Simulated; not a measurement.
**Bands by layer and vacuum level of monolayer T-ZrS2**

Aim: the bands that angle-resolved photoemission would see on monolayer T-ZrS2, and the vacuum level.

Program: an electronic-structure code. Level of theory: DFT, PBEsol, plane-wave PAW, default files, scalar-relativistic. Results are calculated unless marked as measured.

### Step 1. The starting structure

The cell holds 3 atoms: 2 S and 1 Zr. Cell: a = 3.630 Å, b = 3.630 Å, c = 17.916 Å, α = 90.0°, β = 90.0°, γ = 120.0°. It derives from ZrS2. How the cell was made: sheets cut from a layered crystal; 1 sheet; fields of 0 to 0.4 V/Å follow. Regions: L1, 1 atom (1 S); L2, 1 atom (1 Zr); L3, 1 atom (1 S). Vacuum lies along c.

### Step 2. Relaxing the atoms

The cut or typed positions aren't at rest, and spectra shift with geometry, so the relaxation comes first. A dispersion term is on.

Contents of input.yaml:

```yaml
crystal:
  lattice:
    - [3.629999041, 0.0, 0.0]
    - [-1.81499952, 3.143671385, 0.0]
    - [0.0, 0.0, 17.91564]
  atoms:
    - { symbol: S, position: [0.333333333, 0.666666667, 0.58137136] }
    - { symbol: Zr, position: [0.0, 0.0, 0.5] }
    - { symbol: S, position: [0.666666667, 0.333333333, 0.41862864] }
kpoints:
  mp_grid: { grid: [6, 6, 1] }
scf:
  occupations: { method: fermi_dirac, width: 0.02 }
  n_extra_bands: 8
hamiltonian:
  xc: pbesol
  pseudopotentials: { kind: paw }
  dispersion: d3bj
output:
  forces: true
  write_potential: true
  volumetric_format: []
relax:
  f_tol: 0.03
  max_steps: 45
```

Launch:

```console
dft run input.yaml --threads 4 --pin off --max-ram 11264MiB --backend cpu --events-out ev --progress --plain --runs-dir out
```

Numbers of over 12 decimals in the logs are rounded to 6 here.

What it wrote:

```text
scf.n_extra_bands = 8 over 12 filled bands (N_el = 24.0): the run solves 20 bands
Engine: dft, aarch64-unknown-linux-gnu
Pseudopotentials: kind: paw
Pseudopotential: S, paw, valence charge 6, recommended cutoff 420 eV (normal), S.paw
Pseudopotential: Zr, paw, valence charge 12, recommended cutoff 420 eV (normal), Zr.paw
Functional definition: PBEsol
  exchange = pbesol_x
  correlation = pbesol_c
Crystal: 3 atoms, lattice volume = 204.445 Å³
Basis set: ecut = 420 eV, 3923 PW (Γ), exchange–correlation on 50×50×240 points (8 copies of the dense FFT grid, shifted against one another)
Bands: 20, of which v1, the nominal top of the filled ones, is band 12 counted from 1 (11 counted from 0)
Symmetry: 12 space group operations
Space group: P-3m1 (ITA 164), of the structure as read, at distance tolerance 5.9e-5 Å
k-points: 7 of 36
Non-local potential: S, projectors of the file, l = 0: 2, l = 1: 2, l = 2: 2
Non-local potential: Zr, projectors of the file, l = 0: 3, l = 1: 2, l = 2: 2, l = 3: 2
PAW form: soft (Blöchl's): semilocal exchange-correlation on the pseudo side does not see the compensation charge
PAW frozen core: S, regenerated for the run's functional, and the local potential with it (the file was generated under x = pbe(κ = 0.804, μ = 0.219515), c = pbe(β = 0.066725))
PAW frozen core: Zr, regenerated for the run's functional, and the local potential with it (the file was generated under x = pbe(κ = 0.804, μ = 0.219515), c = pbe(β = 0.066725))
PAW one-centre angular grid: S, 110 points (default); XC on 64 Gauss nodes
PAW one-centre angular grid: Zr, 590 points (default); XC on 64 Gauss nodes
Initial density: superposition of atomic densities (neutral atoms: chi_scale 0, normalization atom), corrected by the library's trained network
Initial wavefunctions: pseudopotential atomic-orbital guess
Functional: x = pbesol(κ = 0.804, μ = 0.123457), c = pbesol(β = 0.046)
SCF iter   1: F=—  HF=-5903.700008 eV  |F-HF|=—  |Δ(HF+E_count)|=         —  Δρ=2.84e-3  dr2=2.99e-2  ethr=1.77e-3  ⟨swp⟩=7.6  Hψ=893  notcnv=0  defer=1
preconditioner: auto → none  [insulator: Δε(μ)=0.915 eV  Ē_g=9.656 eV  σ=0.020 eV  W_gap=1.00  n_scr=10 (ndim 8)  ℏωp=10.4 eV  f_vac=0.640  D(μ)=0.00/eV (n_scr^D=0)  ε∞_Penn≈2.2]
SCF iter   2: F=—  HF=-5903.700586 eV  |F-HF|=—  |Δ(HF+E_count)|=   5.78e-4  Δρ=2.03e-3  dr2=2.58e-2  ethr=1.25e-4  ⟨swp⟩=3.0  Hψ=304  notcnv=0  defer=19
SCF iter   3: F=—  HF=-5903.695853 eV  |F-HF|=—  |Δ(HF+E_count)|=   4.73e-3  Δρ=7.43e-4  dr2=1.94e-3  ethr=1.08e-4  ⟨swp⟩=2.4  Hψ=197  notcnv=0  defer=19
SCF iter   4: F=—  HF=-5903.695964 eV  |F-HF|=—  |Δ(HF+E_count)|=   1.11e-4  Δρ=2.94e-4  dr2=1.02e-4  ethr=8.08e-6  ⟨swp⟩=2.3  Hψ=196  notcnv=0  defer=19
SCF iter   5: F=—  HF=-5903.696199 eV  |F-HF|=—  |Δ(HF+E_count)|=   2.35e-4  Δρ=9.48e-5  dr2=8.56e-6  ethr=4.24e-7  ⟨swp⟩=2.4  Hψ=214  notcnv=0  defer=19
SCF iter   6: F=-5903.696276 eV  HF=-5903.696276 eV  |F-HF|=2.64e-7  |Δ(HF+E_count)|=   7.67e-5  Δρ=9.11e-6  dr2=1.27e-7  ethr=3.57e-8  ⟨swp⟩=12.4  Hψ=966  notcnv=0
SCF 1 converged in 6 iterations: F = -5903.696276 eV  dr2 = 1.27e-7
  greatest PAW one-centre occupation: 0.996 electrons in one spin orbital (limit 2), on the Zr atom at site 1 (counted from 0), in its partial waves of l = 0
relax step   1: F+E_penalty+E_count = -5903.69627635 eV  Δ(F+E_penalty+E_count) = +0.000e0 eV  max|allowed force component| = 1.448e-1 eV/Å  Δτ_max = 0.0000 Å  (6 SCF iters, dr2 threshold 2.25e-5 eV, accepted)
Initial density: handed on by an earlier stage of this run
Initial wavefunctions: those handed on with the density
iter 1 solved again at ethr=2.50e-5 eV; its pass at ethr=3.10e-3 eV (dr2=6.01e-3 eV) is discarded
SCF iter   1: F=—  HF=-5903.697292 eV  |F-HF|=—  |Δ(HF+E_count)|=         —  Δρ=9.01e-4  dr2=6.45e-3  ethr=2.50e-5  ⟨swp⟩=2.4  Hψ=539  notcnv=0  defer=18
preconditioner: auto → none  [insulator: Δε(μ)=1.057 eV  Ē_g=9.787 eV  σ=0.020 eV  W_gap=1.00  n_scr=10 (ndim 8)  ℏωp=10.4 eV  f_vac=0.644  D(μ)=0.00/eV (n_scr^D=0)  ε∞_Penn≈2.1]
SCF iter   2: F=—  HF=-5903.697944 eV  |F-HF|=—  |Δ(HF+E_count)|=   6.52e-4  Δρ=1.11e-3  dr2=1.01e-2  ethr=2.50e-5  ⟨swp⟩=3.0  Hψ=231  notcnv=0  defer=18
SCF iter   3: F=—  HF=-5903.695996 eV  |F-HF|=—  |Δ(HF+E_count)|=   1.95e-3  Δρ=2.43e-4  dr2=2.61e-4  ethr=2.50e-5  ⟨swp⟩=2.0  Hψ=192  notcnv=0  defer=18
SCF iter   4: F=—  HF=-5903.695922 eV  |F-HF|=—  |Δ(HF+E_count)|=   7.36e-5  Δρ=4.44e-5  dr2=2.45e-6  ethr=1.09e-6  ⟨swp⟩=2.1  Hψ=178  notcnv=0  defer=18
SCF iter   5: F=-5903.695922 eV  HF=-5903.695922 eV  |F-HF|=4.80e-8  |Δ(HF+E_count)|=   2.14e-7  Δρ=1.22e-5  dr2=1.57e-7  ethr=5.46e-9  ⟨swp⟩=11.6  Hψ=949  notcnv=0
SCF 2 converged in 5 iterations: F = -5903.695922 eV  dr2 = 1.57e-7
relax step   2: F+E_penalty+E_count = -5903.69592205 eV  Δ(F+E_penalty+E_count) = +3.543e-4 eV  max|allowed force component| = 1.594e-1 eV/Å  Δτ_max = 0.0263 Å  (5 SCF iters, dr2 threshold 1.31e-6 eV, rejected (line search))
SCF iter   1: F=—  HF=-5903.698451 eV  |F-HF|=—  |Δ(HF+E_count)|=         —  Δρ=4.63e-4  dr2=1.73e-3  ethr=7.05e-5  ⟨swp⟩=3.1  Hψ=365  notcnv=0  defer=19
preconditioner: auto → none  [insulator: Δε(μ)=1.044 eV  Ē_g=9.761 eV  σ=0.020 eV  W_gap=1.00  n_scr=10 (ndim 8)  ℏωp=10.4 eV  f_vac=0.642  D(μ)=0.00/eV (n_scr^D=0)  ε∞_Penn≈2.1]
SCF iter   2: F=—  HF=-5903.698656 eV  |F-HF|=—  |Δ(HF+E_count)|=   2.05e-4  Δρ=5.92e-4  dr2=2.88e-3  ethr=7.23e-6  ⟨swp⟩=2.3  Hψ=275  notcnv=0  defer=18
SCF iter   3: F=—  HF=-5903.698115 eV  |F-HF|=—  |Δ(HF+E_count)|=   5.42e-4  Δρ=1.36e-4  dr2=9.64e-5  ethr=7.23e-6  ⟨swp⟩=2.0  Hψ=187  notcnv=0  defer=18
SCF iter   4: F=—  HF=-5903.698101 eV  |F-HF|=—  |Δ(HF+E_count)|=   1.34e-5  Δρ=2.32e-5  dr2=7.83e-7  ethr=4.01e-7  ⟨swp⟩=2.1  Hψ=161  notcnv=0  defer=18
SCF iter   5: F=-5903.698101 eV  HF=-5903.698101 eV  |F-HF|=1.55e-8  |Δ(HF+E_count)|=   1.96e-7  Δρ=6.70e-6  dr2=4.81e-8  ethr=4.17e-10  ⟨swp⟩=11.1  Hψ=913  notcnv=0
SCF 3 converged in 5 iterations: F = -5903.698101 eV  dr2 = 4.81e-8
relax step   3: F+E_penalty+E_count = -5903.69810091 eV  Δ(F+E_penalty+E_count) = -1.825e-3 eV  max|allowed force component| = 2.625e-3 eV/Å  Δτ_max = 0.0128 Å  (5 SCF iters, accepted)
NSCF: frozen V_eff on 7 k-points
the band table was solved once a step of the walk had ended and its energy, with any forces and stress, was formed, with the checks that follow a solve (1239 applications of the Hamiltonian). They found nothing against the state; the energy, forces and stress were not computed again (output.eigenvalues in the input reference)
SCF converged after 5 iterations
Free energy (F): -5903.698101 eV
Harris-Foulkes:  -5903.698101 eV  (|F-HF|=1.55e-8)
Internal energy: -5903.698101 eV  (E = F + TS)
E sigma→0 (E₀):  -5903.698101 eV
Fermi energy:    -1.444418 eV
--- Per-component energies (eV) ---
  E_band       = -378.542099
  E_kinetic    = 547.146726
  E_local      = -9161.994707  (includes V_loc(G=0)·N_el)
  E_nonlocal   = 136.625711
  E_hartree    = 4278.143953
  E_xc         = -353.538241
  E_vxc        = -366.031666  (∫ρ·V_xc dr)
  E_paw        = -4067.739627  (= ΣΔE_a)
  E_vpaw       = -90.575826  (= ΣTr[D̂ρ^β])
  E_aug_tail   = 0.000025  (compensation charges beyond the density's cutoff)
  E_ewald      = 2717.964540
  E_disp       = -0.596100  (pairwise vdW)
  E_core_change = 0.289619  (= ΣΔE_core)
  E_smearing   = -0.000000  (= −TS)
  E_closure    = 0.000000  (closes the sum)
  Σ components = -5903.698101   (vs F -5903.698101, Δ=0.00e0)
--- Forces (eV/Å), atoms counted from 1 ---
  atom   1  S      0.00000000    -0.00000000     0.00262500
  atom   2  Zr    -0.00000000     0.00000000     0.00000000
  atom   3  S      0.00000000     0.00000000    -0.00262500
  max |Σ_I F_I| component: 1.85e-17 eV/Å
--- Band table (eV; the first three rows and the last of 7) ---
  k-point 0: bands = [... 8 lower, -4.6708, -2.8817, -1.9573, -1.9573, -0.3448, -0.3448, 0.6008, 3.3578, ... 4 higher]
  k-point 1: bands = [... 8 lower, -4.5131, -3.4270, -2.5654, -2.4311, -0.3386, 0.4351, 0.9817, 2.5567, ... 4 higher]
  k-point 2: bands = [... 8 lower, -4.4449, -4.3876, -2.9510, -2.7984, -0.7419, 1.2106, 1.5285, 3.3091, ... 4 higher]
  k-point 6: bands = [... 8 lower, -5.1739, -3.8491, -3.8491, -3.5865, 0.4167, 1.2156, 1.2156, 3.4470, ... 4 higher]
--- Relaxed structure (3 steps of the walk, 2 accepted, 0 SCFs on fresh bases) ---
  F+E_penalty+E_count = -5903.69810091 eV   max|allowed force component| = 2.625e-3 eV/Å
  atoms:
    - { symbol: S, position: [0.333333, 0.666667, 0.580656] }
    - { symbol: Zr, position: [0, 0, 0.500000] }
    - { symbol: S, position: [0.666667, 0.333333, 0.419344] }
```

Wall time 1.8 s (4 threads of Arm Neoverse V1, shared host); peak memory 0.45 GiB.

The steps of the relaxation:

```csv
step,energy less that of the first step (eV),largest force component (eV/Å)
1,0.0000,0.1448
2,0.0004,0.1594
3,-0.0018,0.0026
```

Relaxation step 2 was tried and not accepted.

The run keeps the 12 symmetry operations that it works with, so distortions that break them were not tested.

The atoms that moved most (Å):

```csv
atom,dx,dy,dz,length
S1,0.000,0.000,-0.013,0.013
S3,0.000,0.000,0.013,0.013
```

Final coordinates:

```cif
data_structure
_symmetry_space_group_name_H-M 'P 1'
_symmetry_Int_Tables_number 1
_cell_length_a 3.6300
_cell_length_b 3.6300
_cell_length_c 17.9156
_cell_angle_alpha 90.000
_cell_angle_beta 90.000
_cell_angle_gamma 120.000
_cell_volume 204.44
loop_
_atom_site_label
_atom_site_type_symbol
_atom_site_fract_x
_atom_site_fract_y
_atom_site_fract_z
_atom_site_occupancy
S1 S 0.33333 0.66667 0.58066 1
Zr2 Zr 0.00000 0.00000 0.50000 1
S3 S 0.66667 0.33333 0.41934 1
```

A gap read on the k-mesh alone can miss the band edges.

This step gave:

* free energy: -5903.6981 eV
* Fermi energy: -1.444 eV
* symmetry operations: 12
* gap on the k-mesh: 1.034 eV
* ionisation potential, upper face: 6.372 eV
* upper vacuum level less the lowest empty level (Kohn–Sham affinity): 5.338 eV
* ionisation potential, lower face: 6.372 eV

The relaxation ends 0.6 meV an atom lower, with a largest force component of 0.0026 eV/Å.

### Step 3. Bands by layer

The main run: bands along the zone's path, the projected DOS and the planar potential.

Contents of input.yaml:

```yaml
crystal:
  lattice:
    - [3.6299990409, -3.0e-10, 0.0]
    - [-1.8149995202, 3.1436713853, 0.0]
    - [0.0, 0.0, 17.91564]
  atoms:
    - { symbol: S, position: [0.3333333333, 0.6666666667, 0.5806555868] }
    - { symbol: Zr, position: [0.0, 0.0, 0.5] }
    - { symbol: S, position: [0.6666666667, 0.3333333333, 0.4193444132] }
kpoints:
  mp_grid: { grid: [12, 12, 1] }
scf:
  occupations: { method: fermi_dirac, width: 0.02 }
  n_extra_bands: 8
hamiltonian:
  xc: pbesol
  pseudopotentials: { kind: paw }
output:
  forces: true
  write_potential: true
  volumetric_format: []
  dos:
    projected: true
    de: 0.05
    e_range: [-30, 12]
    method: { smearing: { sigma: 0.12, scheme: gaussian } }
  eigenstates:
    kpoints:
      - [0.33333333, 0.33333333, 0.0]
      - [0.31666667, 0.31666667, 0.0]
      - [0.3, 0.3, 0.0]
      - [0.28333333, 0.28333333, 0.0]
      - [0.26666667, 0.26666667, 0.0]
      - [0.25, 0.25, 0.0]
      # [... 40 more points ...]
      - [0.36666667, 0.26666667, 0.0]
      - [0.35, 0.3, 0.0]
    e_range: [-8.0, 6.0]
    unfold:
      supercell_matrix: [[1, 0, 0], [0, 1, 0], [0, 0, 1]]
      layers:
        axis: 3
        edges: [0.196076, 0.439508, 0.46651, 0.53349, 0.560492, 0.803924]
```

What it wrote:

```text
[...]
Crystal: 3 atoms, lattice volume = 204.445 Å³
Basis set: ecut = 420 eV, 3923 PW (Γ), exchange–correlation on 50×50×240 points (8 copies of the dense FFT grid, shifted against one another)
Bands: 20, of which v1, the nominal top of the filled ones, is band 12 counted from 1 (11 counted from 0)
Symmetry: 12 space group operations
[...]
k-points: 19 of 144
[...]
SCF iter   1: F=—  HF=-5903.120141 eV  |F-HF|=—  |Δ(HF+E_count)|=         —  Δρ=3.10e-3  dr2=3.63e-2  ethr=1.77e-3  ⟨swp⟩=8.4  Hψ=2524  notcnv=0
[...]
SCF iter   7: F=-5903.113802 eV  HF=-5903.113802 eV  |F-HF|=4.19e-9  |Δ(HF+E_count)|=   2.24e-7  Δρ=1.96e-6  dr2=6.67e-9  ethr=4.17e-10  ⟨swp⟩=19.6  Hψ=3284  notcnv=0
SCF 1 converged in 7 iterations: F = -5903.113802 eV  dr2 = 6.67e-9
[...]
NSCF: frozen V_eff on 48 k-points
SCF converged after 7 iterations
Free energy (F): -5903.113802 eV
[...]
Internal energy: -5903.113802 eV  (E = F + TS)
E sigma→0 (E₀):  -5903.113802 eV
Fermi energy:    -1.446987 eV
[...]
--- Forces (eV/Å), atoms counted from 1 ---
  atom   1  S     -0.00000000    -0.00000000     0.04964203
  atom   2  Zr    -0.00000000     0.00000000     0.00000000
  atom   3  S      0.00000000     0.00000000    -0.04964203
  max |Σ_I F_I| component: 3.70e-17 eV/Å
--- Band table (eV; the first three rows and the last of 19) ---
  k-point 0: bands = [... 8 lower, -4.6721, -2.8854, -1.9624, -1.9624, -0.3400, -0.3400, 0.6053, 3.3582, ... 4 higher]
  k-point 1: bands = [... 8 lower, -4.6263, -2.7036, -2.4596, -2.1829, -0.2644, -0.0721, 0.7125, 2.9569, ... 4 higher]
  k-point 2: bands = [... 8 lower, -4.5146, -3.4300, -2.5688, -2.4350, -0.3351, 0.4384, 0.9854, 2.5580, ... 4 higher]
  k-point 18: bands = [... 8 lower, -5.1765, -3.8512, -3.8512, -3.5901, 0.4223, 1.2185, 1.2185, 3.4500, ... 4 higher]
```

Run time: 3.8 s. Hardware: 4 threads; peak memory 0.51 GiB; 14 s of CPU time.

Numbers from this step:

| Item | Value |
| --- | --- |
| free energy | -5903.1138 eV |
| Fermi energy | -1.447 eV |
| gap on the k-mesh | 1.042 eV |
| zero of energy | valence-band maximum |
| share of occupied states in no projected shell | 0.0063 of the occupied states in the window |
| ionisation potential, upper face | 6.377 eV |
| upper vacuum level less the lowest empty level (Kohn–Sham affinity) | 5.335 eV |
| ionisation potential, lower face | 6.377 eV |

A(k,E), total over k along the path and E. Zero: valence-band maximum.

Ten even steps from '_' (0.01 eV⁻¹) to '@' (3.19 eV⁻¹), each cell a mean:
```
____::======++####++--..__..--========..____________________
________......__________________....______....::..__________
--============--..________________..--++**########%%%%**==--
##**++--..____..====::......::==++****==--....____....--**##
======++****++==::::--======--====::__________________..====
____....::--==++##%%%%##**##%%**::..______________..----..__
____________________..::==::....::========--::::--==..______
________________________________________....::::..__________
______________________--**==..______________________________
__________..--====**%%##==**%%##**==--..____________________
____..--==--..::++##**======**++==++**%%%%##****++::..______
++++==::....======::__________::--____....----==++##**++++++
@@@@@@@@@@%%++==..______________::==....::--::::::==%%@@@@@@
..::++****++==++==++++######++++++**@@@@%%##%%@@@@**++++::..
@@##==--==**%%%%**++==::::::==++++**++++++====--========**%%
**********==--::======------============::__________..==****
______________________......____________::====----====::____
____________________________________________......__________
____________________________________________________________
____________________________________________________________
____________________________________________________________
____________________________________________________________
```
Columns: k along the path (Å⁻¹) from 0 to 2.73; rows upwards: E (eV) from -7.18 to 4.86.

A(k,E), top over k along the path and E. Zero: valence-band maximum.

Ten even steps from '0' (0.00 eV⁻¹) to '9' (0.92 eV⁻¹), each cell a mean:
```
001233465431003433300000000000
000000000000000000000000000000
110001110000000001122110111111
322100002320001333210000000123
112333321123332221000000000011
000012234432223210000000002200
000000000001110012222211220000
000000000000000000000111100000
000000000004741000000000000000
000001455698589865410000000000
001354125775446645699877521000
665211445200000231011344586566
999999651000000024112322249999
125654443345554335887789865531
974336765432113445555544454479
676664223433233433342000001466
000000000001110000002433344200
000000000000000000000011100000
000000000000000000000000000000
000000000000000000000000000000
000000000000000000000000000000
000000000000000000000000000000
```
Columns: k along the path (Å⁻¹) from 0 to 2.73; rows upwards: E (eV) from -7.18 to 4.86.

A(k,E), middle over k along the path and E. Zero: valence-band maximum.

Ten even steps from '_' (0.00 eV⁻¹) to '@' (1.87 eV⁻¹), each cell a mean:
```
____..::::::--++==--::______::--------______________________
________....______________________________....::....________
--==++++++====::__________________..::==**%%@@@@@@@@@@**==--
**++==::..____..::::..______..::::++++++--::........::==****
====--==++====--::....::::::::--==::__________________..--==
______..::::--==++**##**++****==::__________________::::..__
______________________::--::....::::::::::......::::________
__________________________________________......____________
____________________________________________________________
________________......______........________________________
________..______........................::........__________
......______......__________________________................
====----::::....__________________..______....__....::----==
____....::::....::::--======--::::::------::------::::..____
::........::====--::::......::::----::........__..........::
..::::::::......::--::::::::::::::::::::..____________......
________________________..______________..............______
____________________________________________________________
____________________________________________________________
____________________________________________________________
____________________________________________________________
____________________________________________________________
```
Columns: k along the path (Å⁻¹) from 0 to 2.73; rows upwards: E (eV) from -7.18 to 4.86.

(Continued in part 2 of 4.)

[Logs are printed without paths, hosts, clocks, repeated set-up lines and the standing remarks that a program may print on its own settings, such as how far it seeks lower states.]

[Hosts, paths, dates, database ids (printed as entryN), source tags and the programs' standing remarks are cut or masked in the printed files.]

[Maps of the electrostatic potential energy from the program leave out the sawtooth potential of an applied field or a dipole correction, so their vacuum need not be flat; work functions include it.]
